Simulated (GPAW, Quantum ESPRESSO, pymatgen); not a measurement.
# YPt3: relaxed cells against the measured structure

The experiment: a structure determination of YPt3 (Journal of the Less-Common Metals 23 271 1971; from the Crystallography Open Database) gives coordinates of symmetry Pm-3m and, in the standard setting, a = 4.0761 Å; the temperature isn't stated. Of 1 other database entry left by a screen for date, conditions and known doubts (one for each paper, copies merged, outliers from papers on other subjects dropped), 1 agrees within 0.3 % on the edges; its volume differs by -0.5 %. The runs start from another database entry of the same phase, one of these (a = 4.0690 Å). The calculations give a static lattice, without the thermal and zero-point expansion that the measured cell holds, so a cell somewhat smaller than measured can be the better one. The base settings aren't converged: a higher cutoff moves the PBEsol volume by +0.3 %. How near does each level of theory come, and at what cost?

Method: plane-wave DFT, scalar-relativistic, without spin-orbit coupling; levels PBEsol, LDA, vdW-DF-cx, rVV10, rev-vdW-DF2 and PBEsol-D3(BJ), program as each step says, in Quantum ESPRESSO 7.5.

### 1. Set-up

It takes space group Pm-3m (No. 221, cubic). Conventional cell: a = 4.069 Å, b = 4.069 Å, c = 4.069 Å, α = 90.00°, β = 90.00°, γ = 90.00°. Y has 12 Pt at 2.88 Å nearest. Nearest to Pt lie 4 Y at 2.88 Å and 8 Pt at 2.88 Å. Farther neighbours are not listed.

### 2. PBEsol, the base run (Quantum ESPRESSO, GBRV 1.5 ultrasoft)

PBEsol is the base level; it sets the cell against which the other runs are read. The cutoff is 544 eV.

The input, pw.in:

```
&control
  calculation = 'vc-relax'
  pseudo_dir = './'
  outdir = './tmp'
  disk_io = 'none'
  tstress = .true.
  tprnfor = .true.
  forc_conv_thr = 3.89e-04
  etot_conv_thr = 1.0e-4
  nstep = 60
/
&system
  ibrav = 0
  nat = 4
  ntyp = 2
  ecutwfc = 40
  ecutrho = 240
  occupations = 'smearing'
  smearing = 'fd'
  degauss = 0.00367
/
&electrons
  conv_thr = 2.0e-08
  mixing_beta = 0.4
  electron_maxstep = 120
/
&ions
/
&cell
  press_conv_thr = 0.15
/
ATOMIC_SPECIES
  Y 88.906 y_pbesol_v1.4.uspp.F.UPF
  Pt 195.084 pt_pbesol_v1.4.uspp.F.UPF
CELL_PARAMETERS angstrom
  4.06900000 0.00000000 0.00000000
  0.00000000 4.06900000 0.00000000
  0.00000000 0.00000000 4.06900000
ATOMIC_POSITIONS crystal
  Y 0.00000000 0.00000000 0.00000000
  Pt 0.00000000 0.50000000 0.50000000
  Pt 0.50000000 0.00000000 0.50000000
  Pt 0.50000000 0.50000000 0.00000000
K_POINTS automatic
  8 8 8 0 0 0
```

Started as:

```console
$ OMP_NUM_THREADS=1 mpirun -n 4 pw.x -nk 4 -in pw.in > pw.x.log
```

The log of the run:

```text
Program PWSCF v.7.5 starts

     This program is part of the open-source Quantum ESPRESSO suite
     for quantum simulation of materials; please cite
         "P. Giannozzi et al., J. Phys.:Condens. Matter 21 395502 (2009);
         "P. Giannozzi et al., J. Phys.:Condens. Matter 29 465901 (2017);
         "P. Giannozzi et al., J. Chem. Phys. 152 154105 (2020);
          URL
     in publications or presentations arising from this work. More details at

     Parallel version (MPI & OpenMP), running on       4 processor cores
     Number of MPI processes:                 4
     Threads/MPI process:                     1

     MPI processes distributed on     1 nodes
     30761 MiB available memory on the printing compute node when the environment starts

     Current dimensions of program PWSCF are:
     Max number of different atomic species (ntypx) = 10
     Max number of k-points (npk) =  40000
     Max angular momentum in pseudopotentials (lmaxx) =  4
     Message from routine setup:
     using ibrav=0 with symmetry is DISCOURAGED, use correct ibrav instead

     K-points division:     npool     =       4
     Subspace diagonalization in iterative solution of the eigenvalue problem:
     a serial algorithm will be used

     G-vector sticks info
     --------------------
     sticks:   dense  smooth     PW     G-vecs:    dense   smooth      PW
     Sum        1117     749    241                28425    15515    2721

     Using Slab Decomposition

     bravais-lattice index     =            0
     lattice parameter (alat)  =       7.6893  a.u.
     unit-cell volume          =     454.6317 (a.u.)^3
     number of atoms/cell      =            4
     number of atomic types    =            2
     number of electrons       =        59.00
     number of Kohn-Sham states=           36
     kinetic-energy cutoff     =      40.0000  Ry
     charge density cutoff     =     240.0000  Ry
     scf convergence threshold =      2.0E-08
     mixing beta               =       0.4000
     number of iterations used =            8  plain     mixing
     energy convergence thresh.=      1.0E-04
     force convergence thresh. =      3.9E-04
     press convergence thresh. =      1.5E-01
     Exchange-correlation= SLA  PW   PSX  PSC
                           (   1   4  10   8   0   0   0)
     nstep                     =           60

     celldm(1)=   7.689296  celldm(2)=   0.000000  celldm(3)=   0.000000
     celldm(4)=   0.000000  celldm(5)=   0.000000  celldm(6)=   0.000000

     crystal axes: (cart. coord. in units of alat)
               a(1) = (   1.000000   0.000000   0.000000 )
               a(2) = (   0.000000   1.000000   0.000000 )
               a(3) = (   0.000000   0.000000   1.000000 )

     reciprocal axes: (cart. coord. in units 2 pi/alat)
               b(1) = (  1.000000  0.000000  0.000000 )
               b(2) = (  0.000000  1.000000  0.000000 )
               b(3) = (  0.000000  0.000000  1.000000 )

     PseudoPot. # 1 for Y  read from file:
     ./y_pbesol_v1.4.uspp.F.UPF
     Pseudo is Ultrasoft + core correction, Zval = 11.0
     Generated by new atomic code, or converted to UPF format
     Using radial grid of  885 points,  6 beta functions with:
                l(1) =   0
                l(2) =   0
                l(3) =   1
                l(4) =   1
                l(5) =   2
                l(6) =   2
     Q(r) pseudized with  8 coefficients,  rinner =    1.200   1.200   1.200
                                                       1.200   1.200

     PseudoPot. # 2 for Pt read from file:
     ./pt_pbesol_v1.4.uspp.F.UPF
     Pseudo is Ultrasoft + core correction, Zval = 16.0
     Generated by new atomic code, or converted to UPF format
     Using radial grid of  985 points,  6 beta functions with:
                l(1) =   0
                l(2) =   0
                l(3) =   1
                l(4) =   1
[...]
Q(r) pseudized with  8 coefficients,  rinner =    1.300   1.300   1.300
                                                       1.300   1.300

     atomic species   valence    mass     pseudopotential
     Y                11.00    88.90600     Y ( 1.00)
     Pt               16.00   195.08400     Pt( 1.00)

     48 Sym. Ops., with inversion, found

   Cartesian axes

     site n.     atom                  positions (alat units)
         1        Y      tau(   1) = (   0.0000000   0.0000000   0.0000000  )
         2        Pt     tau(   2) = (   0.0000000   0.5000000   0.5000000  )
         3        Pt     tau(   3) = (   0.5000000   0.0000000   0.5000000  )
         4        Pt     tau(   4) = (   0.5000000   0.5000000   0.0000000  )

     number of k points=    35  Fermi-Dirac smearing, width (Ry)=  0.0037
     [... k-point list left out ...]

     Dense  grid:    28425 G-vectors     FFT dimensions: (  40,  40,  40)

     Smooth grid:    15515 G-vectors     FFT dimensions: (  32,  32,  32)

     Estimated max dynamical RAM per process >      56.72 MB

     Estimated total dynamical RAM >     206.05 MB

     Initial potential from superposition of free atoms

     starting charge      57.4958, renormalised to      59.0000

     negative rho (up, down):  5.365E-01 0.000E+00
     Starting wfcs are   49 randomized atomic wfcs

[...]
crystal axes: (cart. coord. in units of alat)
               a(1) = (   0.996896   0.000000   0.000000 )
               a(2) = (   0.000000   0.996896   0.000000 )
               a(3) = (   0.000000   0.000000   0.996896 )

     reciprocal axes: (cart. coord. in units 2 pi/alat)
               b(1) = (  1.003114  0.000000  0.000000 )
               b(2) = (  0.000000  1.003114  0.000000 )
               b(3) = (  0.000000  0.000000  1.003114 )

     PseudoPot. # 1 for Y  read from file:
     ./y_pbesol_v1.4.uspp.F.UPF
     Pseudo is Ultrasoft + core correction, Zval = 11.0
     Generated by new atomic code, or converted to UPF format
     Using radial grid of  885 points,  6 beta functions with:
[...]
Q(r) pseudized with  8 coefficients,  rinner =    1.200   1.200   1.200
                                                       1.200   1.200

     PseudoPot. # 2 for Pt read from file:
     ./pt_pbesol_v1.4.uspp.F.UPF
     Pseudo is Ultrasoft + core correction, Zval = 16.0
     Generated by new atomic code, or converted to UPF format
     Using radial grid of  985 points,  6 beta functions with:
[...]
l(2) =   0
                l(3) =   1
                l(4) =   1
                l(5) =   2
                l(6) =   2
     Q(r) pseudized with  8 coefficients,  rinner =    1.300   1.300   1.300
                                                       1.300   1.300

     atomic species   valence    mass     pseudopotential
     Y                11.00    88.90600     Y ( 1.00)
     Pt               16.00   195.08400     Pt( 1.00)

     48 Sym. Ops., with inversion, found

   Cartesian axes

     site n.     atom                  positions (alat units)
         1        Y      tau(   1) = (   0.0000000   0.0000000   0.0000000  )
         2        Pt     tau(   2) = (   0.0000000   0.4984480   0.4984480  )
         3        Pt     tau(   3) = (   0.4984480   0.0000000   0.4984480  )
         4        Pt     tau(   4) = (   0.4984480   0.4984480   0.0000000  )

     number of k points=    35  Fermi-Dirac smearing, width (Ry)=  0.0037
     [... k-point list left out ...]

     Dense  grid:    28353 G-vectors     FFT dimensions: (  40,  40,  40)

     Smooth grid:    15515 G-vectors     FFT dimensions: (  32,  32,  32)

     Estimated max dynamical RAM per process >      56.95 MB

     Estimated total dynamical RAM >     207.01 MB

     Initial potential from superposition of free atoms

     starting charge      57.4958, renormalised to      59.0000

[...]
Starting wfcs are   49 randomized atomic wfcs

[...]
per-process dynamical memory:    46.8 Mb

     Self-consistent Calculation

[...]
total energy              =    -724.60373250 Ry
[...]
iteration #  9     ecut=    40.00 Ry     beta= 0.40
     Davidson diagonalization with overlap
     ethr =  7.53E-09,  avg # of iterations =  2.3

[...]
total cpu time spent up to now is       32.3 secs

     total energy              =    -724.60373669 Ry
     estimated scf accuracy    <       0.00000041 Ry

     iteration # 10     ecut=    40.00 Ry     beta= 0.40
     Davidson diagonalization with overlap
     ethr =  7.03E-10,  avg # of iterations =  2.8

[...]
total cpu time spent up to now is       33.2 secs

     total energy              =    -724.60373679 Ry
     estimated scf accuracy    <       0.00000016 Ry

     iteration # 11     ecut=    40.00 Ry     beta= 0.40
     Davidson diagonalization with overlap
     ethr =  2.67E-10,  avg # of iterations =  2.1

     negative rho (up, down):  5.012E-01 0.000E+00

     total cpu time spent up to now is       34.0 secs

     total energy              =    -724.60373682 Ry
     estimated scf accuracy    <          1.5E-09 Ry

     iteration # 12     ecut=    40.00 Ry     beta= 0.40
     Davidson diagonalization with overlap
     ethr =  2.50E-12,  avg # of iterations =  4.2

     negative rho (up, down):  5.012E-01 0.000E+00

     total cpu time spent up to now is       35.1 secs

     total energy              =    -724.60373682 Ry
     estimated scf accuracy    <          3.1E-10 Ry

     iteration # 13     ecut=    40.00 Ry     beta= 0.40
     Davidson diagonalization with overlap
     ethr =  5.26E-13,  avg # of iterations =  2.7

     negative rho (up, down):  5.012E-01 0.000E+00

     total cpu time spent up to now is       35.9 secs

     End of self-consistent calculation
     [... eigenvalues left out ...]
     the Fermi energy is    19.6073 ev

!    total energy              =    -724.60373682 Ry
     estimated scf accuracy    <          7.2E-12 Ry
     smearing contrib. (-TS)   =      -0.00210273 Ry
     internal energy E=F+TS    =    -724.60163410 Ry

     The total energy is F=E-TS. E is the sum of the following terms:
     one-electron contribution =     -95.15278966 Ry
     hartree contribution      =      94.08167508 Ry
     xc contribution           =    -197.49944015 Ry
     ewald contribution        =    -526.03107936 Ry

     convergence has been achieved in  13 iterations

     negative rho (up, down):  5.012E-01 0.000E+00

     Forces acting on atoms (cartesian axes, Ry/au):

     atom    1 type  1   force =     0.00000000    0.00000000    0.00000000
     atom    2 type  2   force =     0.00000000    0.00000000    0.00000000
     atom    3 type  2   force =     0.00000000    0.00000000    0.00000000
     atom    4 type  2   force =     0.00000000    0.00000000    0.00000000

     Total force =     0.000000     Total SCF correction =     0.000000

     Computing stress (Cartesian axis) and pressure

     negative rho (up, down):  5.012E-01 0.000E+00
          total   stress  (Ry/bohr**3)                   (kbar)     P=       -0.08
  -0.00000054   0.00000000   0.00000000           -0.08        0.00        0.00
   0.00000000  -0.00000054   0.00000000            0.00       -0.08        0.00
   0.00000000   0.00000000  -0.00000054            0.00        0.00       -0.08

     Message from routine punch:
     Nothing written, as per user request (disk_io='none')

     [... timings left out ...]
=------------------------------------------------------------------------------=
   JOB DONE.
=------------------------------------------------------------------------------=
```

The job ended after 37 s (4 MPI ranks of Arm Neoverse V1, shared host; peak memory 0.37 GiB).

Relaxation path:

| step | energy less that of the first step (eV) | largest force (eV/Å) | volume (Å³) |
| --- | --- | --- | --- |
| 1 | 0.0000 | 0.0000 | 67.37 |
| 2 | -0.0036 | 0.0000 | 66.75 |
| 3 | -0.0036 | 0.0000 | 66.74 |
| 4 | -0.0004 | 0.0000 | 66.74 |

| conventional cell, symmetrised | before | after | change |
| --- | --- | --- | --- |
| a (Å) | 4.069 | 4.056 | -0.3 % |
| b (Å) | 4.069 | 4.056 | -0.3 % |
| c (Å) | 4.069 | 4.056 | -0.3 % |
| volume (Å³/atom) | 16.84 | 16.69 | -0.9 % |

Final coordinates:

```xyz
4
Lattice="4.0564 0.0000 0.0000 0.0000 4.0564 0.0000 0.0000 0.0000 4.0564" Properties=species:S:1:pos:R:3 pbc="T T T"
Y     0.0000    0.0000    0.0000
Pt    0.0000    2.0282    2.0282
Pt    2.0282    0.0000    2.0282
Pt    2.0282    2.0282    0.0000
```

Quantum ESPRESSO ends a cell relaxation with one calculation on a basis chosen anew, whose energy isn't comparable with those of the walk. The program keeps the symmetry of the start, so no distortion to lower symmetry was tested.

Conventional cell: a = 4.0564 Å (-0.48 %); volume 16.686 Å³ an atom.

PBEsol: volume error -1.4 %.

### 3. LDA

The local density approximation comes next; it usually gives cells that are too small.

pw.in: that of step 2 with these lines changed.

```diff
@@ -32,4 +32,4 @@
 ATOMIC_SPECIES
-  Y 88.906 y_pbesol_v1.4.uspp.F.UPF
-  Pt 195.084 pt_pbesol_v1.4.uspp.F.UPF
+  Y 88.906 y_lda_v1.4.uspp.F.UPF
+  Pt 195.084 pt_lda_v1.4.uspp.F.UPF
 CELL_PARAMETERS angstrom
```

The log of the run:

```text
[banner, memory and clock lines left out]
Program PWSCF v.7.5 starts

          URL

     Message from routine setup:
     using ibrav=0 with symmetry is DISCOURAGED, use correct ibrav instead

     G-vector sticks info

     bravais-lattice index     =            0
     lattice parameter (alat)  =       7.6893  a.u.
     unit-cell volume          =     454.6317 (a.u.)^3
     number of atoms/cell      =            4
[...]
Computing stress (Cartesian axis) and pressure

     negative rho (up, down):  4.916E-01 0.000E+00
          total   stress  (Ry/bohr**3)                   (kbar)     P=       -0.20
[...]
0.00000000  -0.00000133   0.00000000            0.00       -0.20        0.00
   0.00000000   0.00000000  -0.00000133            0.00        0.00       -0.20

     Message from routine punch:
     Nothing written, as per user request (disk_io='none')

     [... timings left out ...]
[key lines of the parts left out:]
!    total energy              =    -725.53132899 Ry
the Fermi energy is    19.9756 ev
convergence has been achieved in  13 iterations
```

The job ended after 38 s (4 MPI ranks; peak memory 0.37 GiB; 2.5 min of CPU time).

Conventional cell: a = 4.0274 Å (-1.19 %); volume 16.332 Å³ an atom.

LDA: volume error -3.5 %, against -1.4 % for PBEsol; the edges move by 0.71 % at most.

### 4. vdW-DF-cx

vdW-DF-cx is a nonlocal functional that holds dispersion in the density itself; it runs on the PBE potentials.

pw.in: that of step 3 with these lines changed.

```diff
@@ -20,2 +20,3 @@
   degauss = 0.00367
+  input_dft = 'vdw-df-cx'
 /
@@ -32,4 +33,4 @@
 ATOMIC_SPECIES
-  Y 88.906 y_lda_v1.4.uspp.F.UPF
-  Pt 195.084 pt_lda_v1.4.uspp.F.UPF
+  Y 88.906 y_pbe_v1.4.uspp.F.UPF
+  Pt 195.084 pt_pbe_v1.4.uspp.F.UPF
 CELL_PARAMETERS angstrom
```

The log of the run:

```text
[banner, memory and clock lines left out]
Program PWSCF v.7.5 starts

          URL

     IMPORTANT: XC functional enforced from input :
     Exchange-correlation= VDW-DF-CX
                           (   1   4  27   0   1   0   0)
     Any further DFT definition will be discarded
     Please, verify this is what you really want

     Message from routine setup:
     using ibrav=0 with symmetry is DISCOURAGED, use correct ibrav instead

[...]
0.00000000   0.00000000  -0.00000047            0.00        0.00       -0.07

     Message from routine punch:
     Nothing written, as per user request (disk_io='none')

     [... timings left out ...]
Note: The following floating-point exceptions are signalling: IEEE_UNDERFLOW_FLAG
Note: The following floating-point exceptions are signalling: IEEE_UNDERFLOW_FLAG
Note: The following floating-point exceptions are signalling: IEEE_UNDERFLOW_FLAG
Note: The following floating-point exceptions are signalling: IEEE_UNDERFLOW_FLAG
[key lines of the parts left out:]
!    total energy              =    -724.13853776 Ry
the Fermi energy is    19.4919 ev
convergence has been achieved in  12 iterations
```

Run time: 62 s. Hardware: 4 MPI ranks; peak memory 0.48 GiB.

Conventional cell: a = 4.0640 Å (-0.30 %); volume 16.781 Å³ an atom.

vdW-DF-cx: volume error -0.9 %, against -1.4 % for PBEsol; the edges move by 0.19 % at most.

### 5. rVV10

rVV10 joins a stiff exchange to a nonlocal correlation term; it runs on the PBE potentials.

pw.in: that of step 4 with these lines changed.

```diff
@@ -20,3 +20,3 @@
   degauss = 0.00367
-  input_dft = 'vdw-df-cx'
+  input_dft = 'rvv10'
 /
```

The log of the run:

```text
[banner, memory and clock lines left out]
Program PWSCF v.7.5 starts

          URL

     IMPORTANT: XC functional enforced from input :
     Exchange-correlation= RVV10
                           (   1   4  13   4  26   0   0)
     Any further DFT definition will be discarded
     Please, verify this is what you really want

     Message from routine setup:
     using ibrav=0 with symmetry is DISCOURAGED, use correct ibrav instead

     G-vector sticks info
[...]
Computing stress (Cartesian axis) and pressure

     negative rho (up, down):  5.167E-01 0.000E+00
          total   stress  (Ry/bohr**3)                   (kbar)     P=       -0.93
[...]
0.00000000  -0.00000634   0.00000000            0.00       -0.93        0.00
   0.00000000   0.00000000  -0.00000634            0.00        0.00       -0.93

     Message from routine punch:
     Nothing written, as per user request (disk_io='none')

     [... timings left out ...]
[key lines of the parts left out:]
!    total energy              =    -725.71724353 Ry
the Fermi energy is    18.2862 ev
convergence has been achieved in  13 iterations
```

It took 62 s on 4 MPI ranks; peak memory 0.48 GiB.

Conventional cell: a = 4.1527 Å (+1.88 %); volume 17.904 Å³ an atom.

rVV10: volume error +5.7 %, against -1.4 % for PBEsol; the edges move by 2.38 % at most.

(Part 1 of 2 ends here.)

[Logs are printed without paths, hosts, clocks, repeated set-up lines and the standing remarks that a program may print on its own settings, such as how far it seeks lower states.]

[Hosts, paths, dates, database ids (printed as entryN), source tags and the programs' standing remarks are cut or masked in the printed files.]

[Quantum ESPRESSO's closing line is left out.]
